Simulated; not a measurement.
# Te2Mo (layers cut from the bulk crystal): band gap by G0W0 on HSE06

Wanted: the fundamental gap of Te2Mo (layers cut from the bulk crystal) with a many-body correction, and what it costs.

Main program and level: unnamed code; HSE06, then G0W0 on it, plane waves, PAW.

**1. Set-up**

The cell holds 3 atoms: 2 Te and 1 Mo. Cell: a = 3.444 Å, b = 3.444 Å, c = 30.500 Å, α = 90.0°, β = 90.0°, γ = 120.0°. It derives from Te2Mo. Vacuum lies along c.

The structure was relaxed with PBEsol-D3(BJ). The runs that relaxed it are not among those shown. Spin-orbit coupling is left out unless a step names it. The default PAW set here is soft_2. Its files were made with PBE. The Coulomb interaction is cut off across the vacuum.

**2. The starting point: HSE06**

HSE06 mixes in a quarter of exact exchange at short range. Exchange couples all pairs of k points, which makes a full band path dear, so levels are read on the mesh and at chosen points.

This step: DFT, HSE06, plane waves, PAW.

File input.yaml:

```yaml
crystal:
  lattice:
    - [3.4442427173, 0.0, 0.0]
    - [-1.7221213586, 2.98280169, 0.0]
    - [0.0, 0.0, 30.5]
  atoms:
    - { symbol: Te, position: [0.3333333333, 0.6666666667, 0.4404695171] }
    - { symbol: Mo, position: [0.6666666667, 0.3333333333, 0.5] }
    - { symbol: Te, position: [0.3333333333, 0.6666666667, 0.5595304829] }
  periodic: [true, true, false]
kpoints:
  mp_grid: { grid: [6, 6, 1] }
  band_path:
    path:
      - [0.0, 0.0, 0.0]
      - [0.5, 0.0, 0.0]
      - [0.3333333333, 0.3333333333, 0.0]
      - [0.1666666667, 0.1666666667, 0.0]
    npoints: 1
hamiltonian:
  xc: hse06
scf:
  occupations: { method: fixed }
  n_extra_bands: 5
output:
  eigenvalues: true
```

Started as:

```
> dft run input.yaml --threads 32 --pin off --max-ram 129024MiB --backend cuda --events-out ev --progress --plain --runs-dir out --devices 1 --max-vram 157GiB  # rebuilt from the run's record
```

Numbers of over 12 decimals in the logs are rounded to 6 here.

The log of the run:

```text
scf.n_extra_bands = 5 over 23 filled bands (N_el = 46.0): the run solves 28 bands
GPUs: using 1 of 1 available (devices: 1).
Engine: dft, aarch64-unknown-linux-gnu
Pseudopotentials: kind: paw
Pseudopotential: Te, paw, valence charge 16, recommended cutoff 420 eV (normal), Te.paw
Pseudopotential: Mo, paw, valence charge 14, recommended cutoff 420 eV (normal), Mo.paw
Functional definition: HSE06
  parameter a = 0.25
  parameter omega = 0.11/bohr
  exchange = pbe_x - a*pbe_x_sr(omega) + a*exact_x_sr(omega)
  correlation = pbe_c
davidson cushion auto → on  (no smearing: the cushion is to keep the highest requested band from converging to the state above it; pin scf.eigensolver.cushion to override)
device memory: the entry about to start is reckoned to put 6.2 GiB on a device that reports 182.5 GiB free (of which the cap on the GPU budget leaves the run 157.0 GiB)
GPU FFT provider: cuFFT
GPU libraries: cuBLAS 13.8.1, cuFFT 12.4.0, cuSOLVER 12.3.2
GPU matrix products: emulated (plane waves: as basis.precision tells), large ones in fixed point in workspaces of 1.00 GiB
Crystal: 3 atoms, lattice volume = 313.342 Å³
Basis set: ecut = 420 eV, 6089 PW (Γ)
Bands: 28, of which v1, the nominal top of the filled ones, is band 23 counted from 1 (22 counted from 0)
Symmetry: 12 space group operations
Space group: P-6m2 (ITA 187), of the structure as read, at distance tolerance 6.8e-5 Å
k-points: 7 of 36 (time reversal used)
Non-local potential: Te, projectors of the file, l = 0: 2, l = 1: 2, l = 2: 2, l = 3: 2
Non-local potential: Mo, projectors of the file, l = 0: 3, l = 1: 2, l = 2: 2, l = 3: 1
PAW form: soft (Blöchl's): semilocal exchange-correlation on the pseudo side does not see the compensation charge
PAW frozen core: Te, regenerated for the run's functional, and the local potential with it (the file was generated under x = pbe(κ = 0.804, μ = 0.219515), c = pbe(β = 0.066725))
PAW frozen core: Mo, regenerated for the run's functional, and the local potential with it (the file was generated under x = pbe(κ = 0.804, μ = 0.219515), c = pbe(β = 0.066725))
PAW one-centre angular grid: Te, 590 points (default); XC on 64 Gauss nodes
PAW one-centre angular grid: Mo, 590 points (default); XC on 64 Gauss nodes
Initial density: superposition of atomic densities (neutral atoms: chi_scale 0, normalization atom), corrected by the library's trained network
Initial wavefunctions: pseudopotential atomic-orbital guess
GPU buffer pool allocated for 124416 grid points (all kernels)
GPU transforms: local potential and band sums: pruned to the plane-wave sphere, on 24×24×216
Functional: x = pbe(κ = 0.804, μ = 0.219515), c = pbe(β = 0.066725), warm-up for x = pbe(κ = 0.804, μ = 0.219515) + 0.25 (exact − pbe) at short range (hse, ω = 0.207870 Å⁻¹), c = pbe(β = 0.066725); HSE06 as pw.x's `hse` composes it (authors' and Libxc's form: `xc: wpbeh`)
SCF iter   1: F=—  HF=-18916.632007 eV  |F-HF|=—  |Δ(HF+E_count)|=         —  Δρ=2.57e-3  dr2=9.33e-3  ethr=1.77e-3  ⟨swp⟩=11.7  Hψ=875  notcnv=0
preconditioner: auto → none  [insulator: Δε(μ)=1.291 eV  Ē_g=7.479 eV  n_scr=18 (ndim 8)  ℏωp=8.9 eV  f_vac=0.746]
SCF iter   2: F=—  HF=-18916.639443 eV  |F-HF|=—  |Δ(HF+E_count)|=   7.44e-3  Δρ=1.25e-3  dr2=4.49e-3  ethr=2.03e-5  ⟨swp⟩=6.0  Hψ=673  notcnv=0  defer=5
SCF iter   3: F=—  HF=-18916.646002 eV  |F-HF|=—  |Δ(HF+E_count)|=   6.56e-3  Δρ=1.94e-3  dr2=4.69e-2  ethr=9.77e-6  ⟨swp⟩=4.9  Hψ=579  notcnv=0  defer=1  recentre
iter 4 solved again at ethr=5.17e-7 eV; its pass at ethr=9.77e-6 eV (dr2=2.38e-4 eV) is discarded
SCF iter   4: F=—  HF=-18916.641212 eV  |F-HF|=—  |Δ(HF+E_count)|=   4.79e-3  Δρ=3.73e-4  dr2=2.44e-4  ethr=5.17e-7  ⟨swp⟩=3.6  Hψ=1000  notcnv=0  defer=2
SCF iter   5: F=-18916.641529 eV  HF=-18916.641517 eV  |F-HF|=1.26e-5  |Δ(HF+E_count)|=   3.05e-4  Δρ=7.39e-5  dr2=6.47e-6  ethr=5.17e-7  ⟨swp⟩=5.1  Hψ=520  notcnv=0  defer=4
SCF 1 stopped early in 5 iterations: F = -18916.641529 eV  dr2 = 6.47e-6
  greatest PAW one-centre occupation: 0.998 electrons in one spin orbital (limit 2), on the Mo atom at site 1 (counted from 0), in its partial waves of l = 0
device memory: the entry about to start is reckoned to put 6.7 GiB (of the 6.8 GiB reckoned in all, the device holds 0.1 GiB already) on a device that reports 182.4 GiB free (of which the cap on the GPU budget leaves the run 156.9 GiB)
GPU FFT provider: cuFFT
GPU libraries: cuBLAS 13.8.1, cuFFT 12.4.0, cuSOLVER 12.3.2
GPU matrix products: emulated (plane waves: as basis.precision tells), large ones in fixed point in workspaces of 1.00 GiB
Initial density: handed on by an earlier stage of this run
Initial wavefunctions: those handed on with the density
GPU buffer pool allocated for 124416 grid points (all kernels)
GPU transforms: local potential and band sums: pruned to the plane-wave sphere, on 24×24×216
Functional: x = pbe(κ = 0.804, μ = 0.219515) + 0.25 (exact − pbe) at short range (hse, ω = 0.207870 Å⁻¹), c = pbe(β = 0.066725); HSE06 as pw.x's `hse` composes it (authors' and Libxc's form: `xc: wpbeh`)
Exchange kernel: α = 0.2500, screened, ω = 0.2079 Å⁻¹, Wigner–Seitz truncation, v(0) = 1045.8726 eV·Å³, q-mesh 6×6×1, nearest image of the exchange supercell L = 20.67 Å, pair-density grid 18×18×135, without the augmentation charges, whose exchange is taken in its separable form by FFT convolution over the k-point mesh (sized by the pseudopotential files, 20×20×216 at the most), smooth part of the exact exchange by density-matrix convolution in up to 6.47 GiB of GPU memory as planned if the GPU has room (build and FFT work areas not counted)
Frozen-core exchange: fock
SCF iter   1: F=—  HF=-18927.561206 eV  |F-HF|=—  |Δ(HF+E_count)|=         —  Δρ=4.97e-3  dr2=1.75e-1  ethr=1.41e-7  ⟨swp⟩=12.6  Hψ=1192  notcnv=0
preconditioner: auto → none  [insulator: Δε(μ)=1.668 eV  Ē_g=8.626 eV  n_scr=18 (ndim 8)  ℏωp=8.9 eV  f_vac=0.744]
SCF iter   2: F=—  HF=-18927.659722 eV  |F-HF|=—  |Δ(HF+E_count)|=   9.85e-2  Δρ=8.84e-3  dr2=9.96e-1  ethr=1.41e-7  ⟨swp⟩=8.3  Hψ=1153  notcnv=0  recentre
SCF iter   3: F=—  HF=-18927.536441 eV  |F-HF|=—  |Δ(HF+E_count)|=   1.23e-1  Δρ=1.81e-3  dr2=1.68e-2  ethr=1.41e-7  ⟨swp⟩=8.0  Hψ=1124  notcnv=0  defer=1
SCF iter   4: F=—  HF=-18927.540367 eV  |F-HF|=—  |Δ(HF+E_count)|=   3.93e-3  Δρ=8.50e-4  dr2=3.09e-3  ethr=1.41e-7  ⟨swp⟩=5.6  Hψ=866  notcnv=0  defer=1
SCF iter   5: F=—  HF=-18927.539793 eV  |F-HF|=—  |Δ(HF+E_count)|=   5.73e-4  Δρ=2.75e-4  dr2=2.62e-4  ethr=1.41e-7  ⟨swp⟩=4.7  Hψ=644  notcnv=0
SCF iter   6: F=—  HF=-18927.540362 eV  |F-HF|=—  |Δ(HF+E_count)|=   5.68e-4  Δρ=2.83e-4  dr2=7.93e-4  ethr=1.41e-7  ⟨swp⟩=4.1  Hψ=617  notcnv=0
SCF iter   7: F=-18927.540256 eV  HF=-18927.540256 eV  |F-HF|=2.73e-7  |Δ(HF+E_count)|=   1.05e-4  Δρ=1.61e-5  dr2=1.05e-6  ethr=1.41e-7  ⟨swp⟩=4.0  Hψ=583  notcnv=0
SCF 2 stopped early in 7 iterations: F = -18927.540256 eV  dr2 = 1.05e-6
hybrid outer 1: dexx = +8.275e-3 eV, tail = 1.09e-4 eV
GPU FFT provider: cuFFT
GPU libraries: cuBLAS 13.8.1, cuFFT 12.4.0, cuSOLVER 12.3.2
GPU matrix products: emulated (plane waves: as basis.precision tells), large ones in fixed point in workspaces of 1.00 GiB
GPU buffer pool allocated for 124416 grid points (all kernels)
GPU transforms: local potential and band sums: pruned to the plane-wave sphere, on 24×24×216
Exchange kernel: α = 0.2500, screened, ω = 0.2079 Å⁻¹, Wigner–Seitz truncation, v(0) = 1045.8726 eV·Å³, q-mesh 6×6×1, nearest image of the exchange supercell L = 20.67 Å, pair-density grid 18×18×135, without the augmentation charges, whose exchange is taken in its separable form by FFT convolution over the k-point mesh (sized by the pseudopotential files, 20×20×216 at the most), smooth part of the exact exchange by density-matrix convolution in up to 6.47 GiB of GPU memory as planned if the GPU has room (build and FFT work areas not counted)
Frozen-core exchange: fock
SCF iter   1: F=—  HF=-18927.540370 eV  |F-HF|=—  |Δ(HF+E_count)|=         —  Δρ=2.14e-5  dr2=1.94e-6  ethr=1.18e-6  ⟨swp⟩=2.3  Hψ=436  notcnv=0
preconditioner: auto → none  [insulator: Δε(μ)=1.729 eV  Ē_g=8.578 eV  n_scr=18 (ndim 8)  ℏωp=8.9 eV  f_vac=0.745]
SCF iter   2: F=—  HF=-18927.540370 eV  |F-HF|=—  |Δ(HF+E_count)|=   2.55e-7  Δρ=1.07e-5  dr2=3.33e-7  ethr=3.98e-9  ⟨swp⟩=4.4  Hψ=692  notcnv=0  defer=1
iter 3 solved again at ethr=1.30e-11 eV; its pass at ethr=4.90e-10 eV (dr2=5.98e-9 eV) is discarded
SCF iter   3: F=-18927.540370 eV  HF=-18927.540370 eV  |F-HF|=3.61e-9  |Δ(HF+E_count)|=   6.01e-8  Δρ=1.72e-6  dr2=9.53e-8  ethr=1.30e-11  ⟨swp⟩=3.9  Hψ=1032  notcnv=0  defer=1
SCF 3 converged in 3 iterations: F = -18927.540370 eV  dr2 = 9.53e-8
hybrid outer 2: dexx = +5.624e-7 eV, tail = 2.05e-7 eV, Δε = 1.17e-3 eV (about 1.19e-4 eV left of the loop's levels)
device memory: the entry about to start is reckoned to put 1.1 GiB on a device that reports 182.4 GiB free (of which the cap on the GPU budget leaves the run 157.0 GiB)
NSCF: frozen V_eff on 4 k-points
hybrid SCF converged: 2 outer / 10 inner (+5 warm-up), last move |dexx| = 5.62e-7 eV, tail = 2.05e-7 eV
Stability not checked: this state was not tested for a lower state beside it, because the functional holds exact exchange (a hybrid, or Hartree-Fock), whose exchange loop this test does not read (fock_operator; see scf.lower_state_search)
Free energy (F): -18927.540371 eV
Frozen-core exchange: fock
Harris-Foulkes:  -18927.540371 eV  (|F-HF|=3.61e-9)
Internal energy: -18927.540371 eV  (E = F + TS)
E sigma→0 (E₀):  -18927.540371 eV
Fermi energy:    -5.139193 eV
--- Per-component energies (eV) ---
  E_band       = -1458.883905
  E_kinetic    = 804.685297
  E_local      = -110909.283752  (includes V_loc(G=0)·N_el)
  E_nonlocal   = -480.803463
  E_hartree    = 55282.706606
  E_xc         = -348.622786
  E_vxc        = -351.196885  (∫ρ·V_xc dr)
  E_exx        = -132.588757  (= α·E_x^exact, valence–valence)
  E_paw        = -12489.899160  (= ΣΔE_a)
  E_vpaw       = -822.530221  (= ΣTr[D̂ρ^β])
  E_aug_tail   = -0.000318  (compensation charges beyond the density's cutoff)
  E_ewald      = 49347.066624
  E_core_change = -0.800663  (= ΣΔE_core)
  E_smearing   = -0.000000  (= −TS)
  E_closure    = -0.000000  (closes the sum)
  Σ components = -18927.540371   (vs F -18927.540371, Δ=7.28e-12)
--- Band table (eV; the first three rows and the last of 7) ---
[... rows of the band table ...]
  the weakly bound empty levels are not read free of the cell's end (exact_exchange)
```

Elapsed: 4.5 s, on 1 × NVIDIA GB200 with 32 threads of Arm Neoverse V2, shared host; peak memory 1.8 GiB.

Numbers from this step:

| Item | Value |
| --- | --- |
| gap | 1.729 eV |
| valence top at | K |
| conduction bottom at | k = (0.167, 0.167, 0.000) |
| least direct gap | 1.800 eV |
| cell height | 30.50 Å |
| thickness between outer atoms | 3.631 Å |
| ionisation potential (top face) | 5.139 eV |
| electron affinity (top face) | 3.410 eV |
| exact-exchange fraction | 0.25 |

The gap is indirect, with the least direct gap 0.07 eV higher.

[end of part 1 of 2]

[Paths, hosts, dates, memory and timing lines, banners, echoed tables and standing remarks are left out of the program output.]

[Logs are printed without paths, hosts, clocks, repeated set-up lines and the standing remarks that a program may print on its own settings, such as how far it seeks lower states.]

[Runs of the session that timed out or met a known fault of the program may be left out.]

[Cells called generated may have been cut or substituted from an entry of the Crystallography Open Database or the Materials Project.]

[Hosts, paths, dates, database ids (printed as entryN), source tags and the programs' standing remarks are cut or masked in the printed files.]
